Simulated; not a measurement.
**The (100) face of bcc Mo (8-atom slab): surface electronic structure**

Wanted: the bands by layer, the work function or ionisation potential, and valence spectra of the (100) face of bcc Mo (8-atom slab).

Calculated with an electronic-structure code; DFT, PBEsol, plane-wave PAW, scalar-relativistic; PAW set soft_1.

## Step 1: Starting point

Symmetry: Im-3m, No. 229, cubic system. The conventional cell has a = 3.147 Å, b = 3.147 Å, c = 3.147 Å, α = 90.00°, β = 90.00°, γ = 90.00°. Mo has 8 Mo at 2.73 Å nearest.

## Step 2: The crystal that the slab is cut from

The crystal itself, as given and without relaxation, is the reference for what the surface changes.

Input file input.yaml:

```yaml
crystal:
  lattice:
    - [-1.573415, 1.573415, 1.573415]
    - [1.573415, -1.573415, 1.573415]
    - [1.573415, 1.573415, -1.573415]
  atoms:
    - { symbol: Mo, position: [0.0, 0.0, 0.0] }
kpoints:
  mp_grid: { grid: [10, 10, 10] }
scf:
  occupations: { method: fermi_dirac, width: 0.05 }
  n_extra_bands: 4
hamiltonian:
  xc: pbesol
  pseudopotentials: { kind: paw, paw: { folder: soft_1 }, xc_functional: pbe }
output:
  forces: true
  stress: true
```

Launch:

```sh
> dft run input.yaml --threads 4 --pin off --max-ram 14336MiB --backend cpu --events-out ev --progress --plain --runs-dir out
```

Numbers of over 12 decimals in the logs are rounded to 6 here.

The log of the run:

```text
scf.n_extra_bands = 4 over 7 filled bands (N_el = 14.0): the run solves 11 bands
Engine: dft, x86_64-unknown-linux-gnu
Pseudopotentials: kind: paw
Pseudopotential: Mo, paw, valence charge 14, recommended cutoff 420 eV (normal), soft_1/Mo.paw
Functional definition: PBEsol
  exchange = pbesol_x
  correlation = pbesol_c
Crystal: 1 atoms, lattice volume = 15.581 Å³
Basis set: ecut = 420 eV, 321 PW (Γ), exchange–correlation on 40×40×40 points (8 copies of the dense FFT grid, shifted against one another)
Bands: 11, of which v1, the nominal top of the filled ones, is band 7 counted from 1 (6 counted from 0)
Symmetry: 48 space group operations
Space group: Im-3m (ITA 229), of the structure as read, at distance tolerance 2.5e-5 Å
k-points: 47 of 1000
Non-local potential: Mo, projectors of the file, l = 0: 3, l = 1: 2, l = 2: 2, l = 3: 1
PAW form: soft (Blöchl's): semilocal exchange-correlation on the pseudo side does not see the compensation charge
PAW frozen core: Mo, regenerated for the run's functional, and the local potential with it (the file was generated under x = pbe(κ = 0.804, μ = 0.219515), c = pbe(β = 0.066725))
PAW one-centre angular grid: Mo, 590 points (default); XC on 64 Gauss nodes
Initial density: superposition of atomic densities (chi_scale 0.1, normalization cell)
Initial wavefunctions: pseudopotential atomic-orbital guess
Functional: x = pbesol(κ = 0.804, μ = 0.123457), c = pbesol(β = 0.046)
SCF iter   1: F=—  HF=-4898.218801 eV  |F-HF|=—  |Δ(HF+E_count)|=         —  Δρ=1.12e-1  dr2=1.97e0  ethr=3.10e-3  ⟨swp⟩=5.1  Hψ=2942  notcnv=0
preconditioner: auto → none  [metal: Δε(μ)=0.094 eV  Ē_g=8.704 eV  σ=0.050 eV  W_gap=0.38  n_scr=0 (ndim 8)  ℏωp=23.0 eV  f_vac=0.000  D(μ)=0.51/eV (n_scr^D=0)]
SCF iter   2: F=—  HF=-4897.497897 eV  |F-HF|=—  |Δ(HF+E_count)|=   7.21e-1  Δρ=3.16e-2  dr2=4.97e-2  ethr=3.10e-3  ⟨swp⟩=2.1  Hψ=1373  notcnv=0  defer=3
SCF iter   3: F=—  HF=-4897.488538 eV  |F-HF|=—  |Δ(HF+E_count)|=   9.36e-3  Δρ=1.38e-2  dr2=9.61e-3  ethr=3.55e-4  ⟨swp⟩=1.9  Hψ=676  notcnv=0  defer=3
SCF iter   4: F=—  HF=-4897.486736 eV  |F-HF|=—  |Δ(HF+E_count)|=   1.80e-3  Δρ=4.09e-4  dr2=7.17e-6  ethr=6.86e-5  ⟨swp⟩=1.0  Hψ=514  notcnv=0  defer=3
SCF iter   5: F=—  HF=-4897.486774 eV  |F-HF|=—  |Δ(HF+E_count)|=   3.74e-5  Δρ=1.21e-4  dr2=4.79e-7  ethr=5.12e-8  ⟨swp⟩=2.1  Hψ=843  notcnv=0  defer=3
SCF iter   6: F=-4897.486774 eV  HF=-4897.486774 eV  |F-HF|=2.62e-8  |Δ(HF+E_count)|=   1.45e-7  Δρ=3.02e-5  dr2=4.24e-8  ethr=7.14e-10  ⟨swp⟩=4.0  Hψ=1700  notcnv=0
SCF 1 converged in 6 iterations: F = -4897.486774 eV  dr2 = 4.24e-8
  greatest PAW one-centre occupation: 0.999 electrons in one spin orbital (limit 2), on the Mo atom at site 0 (counted from 0), in its partial waves of l = 0
SCF converged after 6 iterations
Free energy (F): -4897.486774 eV
Harris-Foulkes:  -4897.486774 eV  (|F-HF|=2.62e-8)
Internal energy: -4897.478294 eV  (E = F + TS)
E sigma→0 (E₀):  -4897.482534 eV
Entropy (-TS):   -0.008479 eV (-8.479 meV/atom)
Fermi energy:    21.134913 eV
--- Per-component energies (eV) ---
  E_band       = -55.356913
  E_kinetic    = 422.313285
  E_local      = -769.455735  (includes V_loc(G=0)·N_el)
  E_nonlocal   = 149.998850
  E_hartree    = 261.004293
  E_xc         = -175.299666
  E_vxc        = -219.332483  (∫ρ·V_xc dr)
  E_paw        = -3154.269878  (= ΣΔE_a)
  E_vpaw       = -160.886123  (= ΣTr[D̂ρ^β])
  E_aug_tail   = 0.000044  (compensation charges beyond the density's cutoff)
  E_ewald      = -1631.978787
  E_core_change = 0.209300  (= ΣΔE_core)
  E_smearing   = -0.008479  (= −TS)
  E_closure    = 0.000000  (closes the sum)
  Σ components = -4897.486774   (vs F -4897.486774, Δ=0.00e0)
--- Forces (eV/Å), atoms counted from 1 ---
  atom   1  Mo    -0.00000000     0.00000000     0.00000000
  max |Σ_I F_I| component: 2.88e-32 eV/Å
--- Stress (GPa, compression-positive) ---
       -4.856901      -0.000000      -0.000000
       -0.000000      -4.856901      -0.000000
        0.000000      -0.000000      -4.856901
  P = ⅓ Tr σ = -4.8569 GPa (-48.569 kbar)
```

Run time: 0.98 s. Hardware: 4 threads of Intel Xeon at 2.50GHz (Skylake/Cascade Lake), shared host; peak memory 0.29 GiB.

This step gave:

| Item | Value |
| --- | --- |
| free energy | -4897.4868 eV |
| energy at zero smearing | -4897.4825 eV |
| smearing term TS | 0.008479 eV |
| Fermi energy | 21.13 eV |
| symmetry operations | 48 |
| pressure | -4.857 GPa |

At this lattice the functional leaves a pressure of -4.9 GPa, which narrows the bands against the functional's own equilibrium.

The run ends at a pressure of -4.86 GPa.

## Step 3: Relaxing the atoms

System of this step: Mo. The cell holds 8 atoms: 8 Mo. Cell: a = 3.147 Å, b = 3.147 Å, c = 24.014 Å, α = 90.0°, β = 90.0°, γ = 90.0°. It derives from Mo. How the cell was made: stoichiometric; both faces alike. Regions: L1, 1 atom (1 Mo); L2, 1 atom (1 Mo); L3, 1 atom (1 Mo); mid, 2 atoms (2 Mo); rest, 3 atoms (3 Mo). Vacuum lies along c.

Levels and vacuum steps follow bond lengths, so the atoms are relaxed first. 2 atoms are held to stand for the bulk.

Input file input.yaml:

```yaml
crystal:
  lattice:
    - [3.14683, 0.0, 0.0]
    - [0.0, 3.14683, 0.0]
    - [0.0, 0.0, 24.013905]
  atoms:
    - { symbol: Mo, position: [1.0, 1.0, 0.72932349] }
    - { symbol: Mo, position: [0.5, 0.5, 0.663802493] }
    - { symbol: Mo, position: [1.0, 1.0, 0.598281496] }
    - { symbol: Mo, position: [0.5, 0.5, 0.532760499] }
    - { symbol: Mo, position: [1.0, 1.0, 0.467239501] }
    - { symbol: Mo, position: [0.5, 0.5, 0.401718504] }
    - { symbol: Mo, position: [1.0, 1.0, 0.336197507] }
    - { symbol: Mo, position: [0.5, 0.5, 0.27067651] }
kpoints:
  mp_grid: { grid: [10, 10, 1] }
scf:
  occupations: { method: fermi_dirac, width: 0.05 }
  n_extra_bands: 8
hamiltonian:
  xc: pbesol
  pseudopotentials: { kind: paw, paw: { folder: soft_1 }, xc_functional: pbe }
output:
  forces: true
  write_potential: true
  volumetric_format: []
relax:
  f_tol: 0.03
  max_steps: 45
  constraints: [{ sites: [3, 4] }]
```

The log of the run:

```text
[...]
Crystal: 8 atoms, lattice volume = 237.799 Å³
Basis set: ecut = 420 eV, 4697 PW (Γ), exchange–correlation on 48×48×324 points (8 copies of the dense FFT grid, shifted against one another)
Bands: 64, of which v1, the nominal top of the filled ones, is band 56 counted from 1 (55 counted from 0)
Symmetry: 16 space group operations
[...]
k-points: 21 of 100
[...]
SCF iter   1: F=—  HF=-39183.451285 eV  |F-HF|=—  |Δ(HF+E_count)|=         —  Δρ=8.61e-2  dr2=9.84e1  ethr=3.10e-3  ⟨swp⟩=8.6  Hψ=6499  notcnv=0
[...]
SCF iter   9: F=-39175.176026 eV  HF=-39175.176031 eV  |F-HF|=5.06e-6  |Δ(HF+E_count)|=   2.68e-7  Δρ=2.31e-5  dr2=6.61e-6  ethr=2.01e-8  ⟨swp⟩=13.4  Hψ=13722  notcnv=0
SCF 1 converged in 9 iterations: F = -39175.176026 eV  dr2 = 6.61e-6
[...]
relax step   1: F+E_penalty+E_count = -39175.17602606 eV  Δ(F+E_penalty+E_count) = +0.000e0 eV  max|allowed force component| = 1.808e0 eV/Å  Δτ_max = 0.0000 Å  (9 SCF iters, dr2 threshold 2.25e-5 eV, accepted)
[...]
iter 1 solved again at ethr=6.09e-4 eV; its pass at ethr=3.10e-3 eV (dr2=6.82e-1 eV) is discarded
SCF iter   1: F=—  HF=-39175.632683 eV  |F-HF|=—  |Δ(HF+E_count)|=         —  Δρ=1.47e-2  dr2=7.61e-1  ethr=6.09e-4  ⟨swp⟩=2.0  Hψ=5222  notcnv=0  defer=4
eigensolver tolerance schedule calibrated: the retry pair's looser diagonalisation under-reported the residual by θ = 0.10 (0.15/decade); ethr = c·dr2/N_el runs at the constant in force after the calibration composes with the one it found (an armed cap, an earlier calibration), c = 4.6e-2
[...]
SCF iter   2: F=—  HF=-39175.620071 eV  |F-HF|=—  |Δ(HF+E_count)|=   1.26e-2  Δρ=1.05e-2  dr2=7.72e-1  ethr=3.15e-4  ⟨swp⟩=4.3  Hψ=3432  notcnv=0  defer=8
[...]
SCF iter   6: F=-39175.550475 eV  HF=-39175.550482 eV  |F-HF|=6.58e-6  |Δ(HF+E_count)|=   2.96e-5  Δρ=5.81e-5  dr2=1.75e-5  ethr=4.10e-8  ⟨swp⟩=14.6  Hψ=14361  notcnv=0
SCF 2 converged in 6 iterations: F = -39175.550475 eV  dr2 = 1.75e-5
[...]
relax step   2: F+E_penalty+E_count = -39175.55047499 eV  Δ(F+E_penalty+E_count) = -3.744e-1 eV  max|allowed force component| = 6.549e-1 eV/Å  Δτ_max = 0.1923 Å  (6 SCF iters, dr2 threshold 1.00e-4 eV, accepted)
SCF iter   1: F=—  HF=-39175.956096 eV  |F-HF|=—  |Δ(HF+E_count)|=         —  Δρ=2.58e-2  dr2=1.24e1  ethr=3.10e-3  ⟨swp⟩=6.0  Hψ=3609  notcnv=0  defer=1
[...]
SCF iter   7: F=-39175.577038 eV  HF=-39175.577039 eV  |F-HF|=1.89e-6  |Δ(HF+E_count)|=   1.32e-6  Δρ=3.74e-5  dr2=7.29e-6  ethr=2.39e-8  ⟨swp⟩=12.4  Hψ=13684  notcnv=0
SCF 3 converged in 7 iterations: F = -39175.577038 eV  dr2 = 7.29e-6
relax step   3: F+E_penalty+E_count = -39175.57703759 eV  Δ(F+E_penalty+E_count) = -2.656e-2 eV  max|allowed force component| = 5.348e-1 eV/Å  Δτ_max = 0.1660 Å  (7 SCF iters, dr2 threshold 2.68e-5 eV, accepted)
[...]
relax step   4: F+E_penalty+E_count = -39175.63703255 eV  Δ(F+E_penalty+E_count) = -5.999e-2 eV  max|allowed force component| = 5.178e-2 eV/Å  Δτ_max = 0.0849 Å  (7 SCF iters, dr2 threshold 3.75e-5 eV, accepted)
SCF iter   1: F=—  HF=-39175.636987 eV  |F-HF|=—  |Δ(HF+E_count)|=         —  Δρ=3.01e-4  dr2=5.48e-4  ethr=1.56e-5  ⟨swp⟩=1.6  Hψ=1773  notcnv=0  defer=9
[...]
SCF iter   6: F=-39175.637282 eV  HF=-39175.637282 eV  |F-HF|=2.26e-8  |Δ(HF+E_count)|=   6.80e-8  Δρ=2.37e-6  dr2=3.35e-8  ethr=8.93e-11  ⟨swp⟩=10.1  Hψ=10902  notcnv=0
SCF 5 converged in 6 iterations: F = -39175.637282 eV  dr2 = 3.35e-8
relax step   5: F+E_penalty+E_count = -39175.63728233 eV  Δ(F+E_penalty+E_count) = -2.498e-4 eV  max|allowed force component| = 1.768e-2 eV/Å  Δτ_max = 0.0021 Å  (6 SCF iters, accepted)
NSCF: frozen V_eff on 21 k-points
the band table was solved once a step of the walk had ended and its energy, with any forces and stress, was formed, with the checks that follow a solve (6183 applications of the Hamiltonian). They found nothing against the state; the energy, forces and stress were not computed again (output.eigenvalues in the input reference)
WARN: The output density's exchange-correlation potential varies sharply where the density is thin. Do not read a vacuum level from v_tot or v_xc, or from such a field of the output density. On a cell that repeats whose density bears no net charge and no dipole along the vacuum's axis use v_es (v_loc + v_h of the components); under efield.dipole_correction with no amplitude use v_es + v_field, which holds any externa [...]
SCF converged after 6 iterations
Free energy (F): -39175.637282 eV
[...]
Internal energy: -39175.566982 eV  (E = F + TS)
E sigma→0 (E₀):  -39175.602132 eV
Entropy (-TS):   -0.070301 eV (-8.788 meV/atom)
Fermi energy:    9.105096 eV
[...]
--- Forces (eV/Å), atoms counted from 1 ---
  atom   1  Mo     0.00000000     0.00000000    -0.00151974
  atom   2  Mo     0.00000000     0.00000000     0.01128070
  atom   3  Mo     0.00000000     0.00000000    -0.01767861
  atom   4  Mo     0.00000000     0.00000000     0.26838091
  atom   5  Mo     0.00000000     0.00000000    -0.26838091
  atom   6  Mo     0.00000000     0.00000000     0.01767861
  atom   7  Mo     0.00000000     0.00000000    -0.01128070
  atom   8  Mo     0.00000000     0.00000000     0.00151974
  max |Σ_I F_I| component: 9.54e-18 eV/Å
--- Band table (eV; the first three rows and the last of 21) ---
  k-point 0: bands = [... 52 lower, 8.2760, 8.6245, 8.7214, 8.7214, 9.1002, 9.1177, 9.1252, 9.2896, ... 4 higher]
  k-point 1: bands = [... 52 lower, 8.4414, 8.6977, 8.7088, 8.8998, 9.0455, 9.0562, 9.2924, 9.4210, ... 4 higher]
  k-point 2: bands = [... 52 lower, 8.3496, 8.4889, 8.5715, 8.9944, 9.0940, 9.6297, 9.7786, 9.9015, ... 4 higher]
  k-point 20: bands = [... 52 lower, 9.4890, 9.4890, 10.5770, 10.5770, 11.0162, 11.0162, 11.3134, 11.3134, ... 4 higher]
--- Relaxed structure (5 steps of the walk, 5 accepted, 0 SCFs on fresh bases) ---
  F+E_penalty+E_count = -39175.63728233 eV   max|allowed force component| = 1.768e-2 eV/Å
  atoms:
    - { symbol: Mo, position: [1.0, 1.0, 0.719561] }
    - { symbol: Mo, position: [0.5, 0.5, 0.663608] }
    - { symbol: Mo, position: [1.0, 1.0, 0.595773] }
    - { symbol: Mo, position: [0.5, 0.5, 0.532760] }
    - { symbol: Mo, position: [1.0, 1.0, 0.467240] }
    - { symbol: Mo, position: [0.5, 0.5, 0.404227] }
    - { symbol: Mo, position: [1.0, 1.0, 0.336392] }
    - { symbol: Mo, position: [0.5, 0.5, 0.280439] }
```

Run time: 56 s. Hardware: 4 threads; peak memory 0.82 GiB.

The steps of the relaxation:

| step | energy less that of the first step (eV) | largest force component (eV/Å) |
| --- | --- | --- |
| 1 | 0.0000 | 1.8077 |
| 2 | -0.3744 | 0.6549 |
| 3 | -0.4010 | 0.5348 |
| 4 | -0.4610 | 0.0518 |
| 5 | -0.4613 | 0.0177 |

The run keeps the 16 symmetry operations that it works with, so distortions that break them were not tested.

The atoms that moved most (Å):

| atom | dx | dy | dz | length |
| --- | --- | --- | --- | --- |
| Mo1 | 0.000 | 0.000 | -0.234 | 0.234 |
| Mo8 | 0.000 | 0.000 | 0.234 | 0.234 |
| Mo3 | 0.000 | 0.000 | -0.060 | 0.060 |
| Mo6 | 0.000 | 0.000 | 0.060 | 0.060 |

This step gave:

```yaml
free_energy: -39175.6373 eV
energy_at_zero_smearing: -39175.6021 eV
smearing_term_ts: 0.07030 eV
fermi_energy: 9.105 eV
symmetry_operations: 16
work_function_upper_face: 3.946 eV
work_function_lower_face: 3.946 eV
```

The relaxation ends 58 meV an atom lower, with a largest force component of 0.018 eV/Å on the free atoms.

## Step 4: Layer-resolved bands, DOS and potential

The main run: bands along the zone's path, each state's share in the top and middle regions, the DOS and the planar potential.

Input file input.yaml:

```yaml
crystal:
  lattice:
    - [3.14683, 0.0, 0.0]
    - [0.0, 3.14683, 0.0]
    - [0.0, 0.0, 24.013905]
  atoms:
    - { symbol: Mo, position: [1.0, 1.0, 0.719560687] }
    - { symbol: Mo, position: [0.5, 0.5, 0.6636079357] }
    - { symbol: Mo, position: [1.0, 1.0, 0.5957726934] }
    - { symbol: Mo, position: [0.5, 0.5, 0.532760499] }
    - { symbol: Mo, position: [1.0, 1.0, 0.467239501] }
    - { symbol: Mo, position: [0.5, 0.5, 0.4042273066] }
    - { symbol: Mo, position: [1.0, 1.0, 0.3363920643] }
    - { symbol: Mo, position: [0.5, 0.5, 0.280439313] }
kpoints:
  mp_grid: { grid: [12, 12, 1] }
scf:
  occupations: { method: fermi_dirac, width: 0.05 }
  n_extra_bands: 9
hamiltonian:
  xc: pbesol
  pseudopotentials: { kind: paw, paw: { folder: soft_1 }, xc_functional: pbe }
output:
  forces: true
  write_potential: true
  volumetric_format: []
  dos:
    projected: true
    de: 0.05
    e_range: [-30, 12]
    method: { smearing: { sigma: 0.15, scheme: gaussian } }
  eigenstates:
    kpoints:
      - [0.5, 0.5, 0.0]
      - [0.475, 0.475, 0.0]
      - [0.45, 0.45, 0.0]
      - [0.425, 0.425, 0.0]
      - [0.4, 0.4, 0.0]
      - [0.375, 0.375, 0.0]
      # [... 40 more points ...]
      - [0.5, 0.42857143, 0.0]
      - [0.5, 0.46428571, 0.0]
    e_range: [-8.0, 4.0]
    unfold:
      supercell_matrix: [[1, 0, 0], [0, 1, 0], [0, 0, 1]]
      layers:
        axis: 3
        edges: [0.113869, 0.37031, 0.410129, 0.589871, 0.62969, 0.886131]
```

The log of the run:

```text
[...]
Crystal: 8 atoms, lattice volume = 237.799 Å³
Basis set: ecut = 420 eV, 4697 PW (Γ), exchange–correlation on 48×48×324 points (8 copies of the dense FFT grid, shifted against one another)
Bands: 65, of which v1, the nominal top of the filled ones, is band 56 counted from 1 (55 counted from 0)
Symmetry: 16 space group operations
[...]
k-points: 28 of 144
[...]
SCF iter   1: F=—  HF=-39183.041363 eV  |F-HF|=—  |Δ(HF+E_count)|=         —  Δρ=8.05e-2  dr2=5.81e1  ethr=3.10e-3  ⟨swp⟩=9.7  Hψ=8978  notcnv=0
[...]
SCF iter  10: F=-39175.643482 eV  HF=-39175.643482 eV  |F-HF|=4.27e-8  |Δ(HF+E_count)|=   1.46e-7  Δρ=3.54e-6  dr2=3.33e-8  ethr=8.93e-11  ⟨swp⟩=19.0  Hψ=16477  notcnv=0
SCF 1 converged in 10 iterations: F = -39175.643482 eV  dr2 = 3.33e-8
[...]
SCF converged after 10 iterations
Free energy (F): -39175.643482 eV
[...]
Internal energy: -39175.585801 eV  (E = F + TS)
E sigma→0 (E₀):  -39175.614642 eV
Entropy (-TS):   -0.057681 eV (-7.210 meV/atom)
Fermi energy:    9.128859 eV
[...]
--- Forces (eV/Å), atoms counted from 1 ---
  atom   1  Mo    -0.00000000     0.00000000     0.06596390
  atom   2  Mo    -0.00000000     0.00000000    -0.01078803
  atom   3  Mo     0.00000000     0.00000000    -0.07248612
  atom   4  Mo    -0.00000000     0.00000000     0.32813309
  atom   5  Mo    -0.00000000     0.00000000    -0.32813309
  atom   6  Mo     0.00000000     0.00000000     0.07248612
  atom   7  Mo    -0.00000000     0.00000000     0.01078803
  atom   8  Mo    -0.00000000     0.00000000    -0.06596390
  max |Σ_I F_I| component: 4.35e-28 eV/Å
--- Band table (eV; the first three rows and the last of 28) ---
  k-point 0: bands = [... 52 lower, 8.2631, 8.6113, 8.7077, 8.7077, 9.0836, 9.1070, 9.1145, 9.2767, ... 5 higher]
  k-point 1: bands = [... 52 lower, 8.4953, 8.6352, 8.7070, 8.8622, 8.9852, 9.0548, 9.2232, 9.3271, ... 5 higher]
  k-point 2: bands = [... 52 lower, 8.4156, 8.5665, 8.5828, 8.9761, 9.1279, 9.3798, 9.6006, 9.7307, ... 5 higher]
  k-point 27: bands = [... 52 lower, 9.4761, 9.4761, 10.5622, 10.5622, 11.0059, 11.0059, 11.3018, 11.3018, ... 5 higher]
```

It took 36 s on 4 threads; peak memory 0.95 GiB.

This step gave:

| Item | Value |
| --- | --- |
| free energy | -39175.6435 eV |
| energy at zero smearing | -39175.6146 eV |
| smearing term TS | 0.05768 eV |
| Fermi energy | 9.129 eV |
| zero of energy | Fermi level |
| share of occupied states in no projected shell | 0.0117 of the occupied states in the window |
| DOS at the Fermi level | 7.027 states/eV/cell |
| work function, upper face | 3.943 eV |
| work function, lower face | 3.943 eV |

A(k,E), total over k along the path and E. Zero: Fermi level.

Ten even steps from '0' (0.1 eV⁻¹) to '9' (10.3 eV⁻¹), each cell a mean:
```
113212223333234564432223332211
211421223443444433344333321212
121233223456765433333334422121
012113345566665434443244342210
212111122346665444444544333212
222332223247875445322122345332
234544333565456655543333344432
455664456542113444345422333454
544578665310001344344344433345
566679752111111223445666567765
887656864433332212356667766778
333444564333333222443234455433
223344454432223444323334554322
222222234333333354332223442222
222211122443334444433333112222
211000111234443223333321000112
000000011111211111000000000000
000000001111111110000000000000
000000000110001100000000000000
000000000011111000000000000000
000000000000000000000000000000
000000000000000000000000000000
```
Columns: k along the path (Å⁻¹) from 0 to 3.41; rows upwards: E (eV) from -7.7 to 0.981.

A(k,E), top over k along the path and E. Zero: Fermi level.

Ten even steps from '0' (0.02 eV⁻¹) to '9' (2.67 eV⁻¹), each cell a mean:
```
115423332334344553232223344321
211642334454444432233334532212
111265444568986422222334523111
011125667898887533432244452110
211111233456766554445533433112
233332222235654455332222244432
346644332353335555643333334543
677764434531112444345532234566
755688665210001244444345333457
555568752111111123445566667755
655546865433332212345566765556
222333454333333333442223444322
223333344432223455322233433322
221111224333333343222223321122
111111112343334433333322101111
100000001123332112222210000001
000000000111111110000000000000
000000000011111000000000000000
000000000000000000000000000000
000000000000000000000000000000
000000000000000000000000000000
000000000000000000000000000000
```
Columns: k along the path (Å⁻¹) from 0 to 3.41; rows upwards: E (eV) from -7.7 to 0.981.

[end of part 1 of 2]

[Logs are printed without paths, hosts, clocks, repeated set-up lines and the standing remarks that a program may print on its own settings, such as how far it seeks lower states.]

[Hosts, paths, dates, database ids (printed as entryN), source tags and the programs' standing remarks are cut or masked in the printed files.]

[Maps of the electrostatic potential energy from the program leave out the sawtooth potential of an applied field or a dipole correction, so their vacuum need not be flat; work functions include it.]
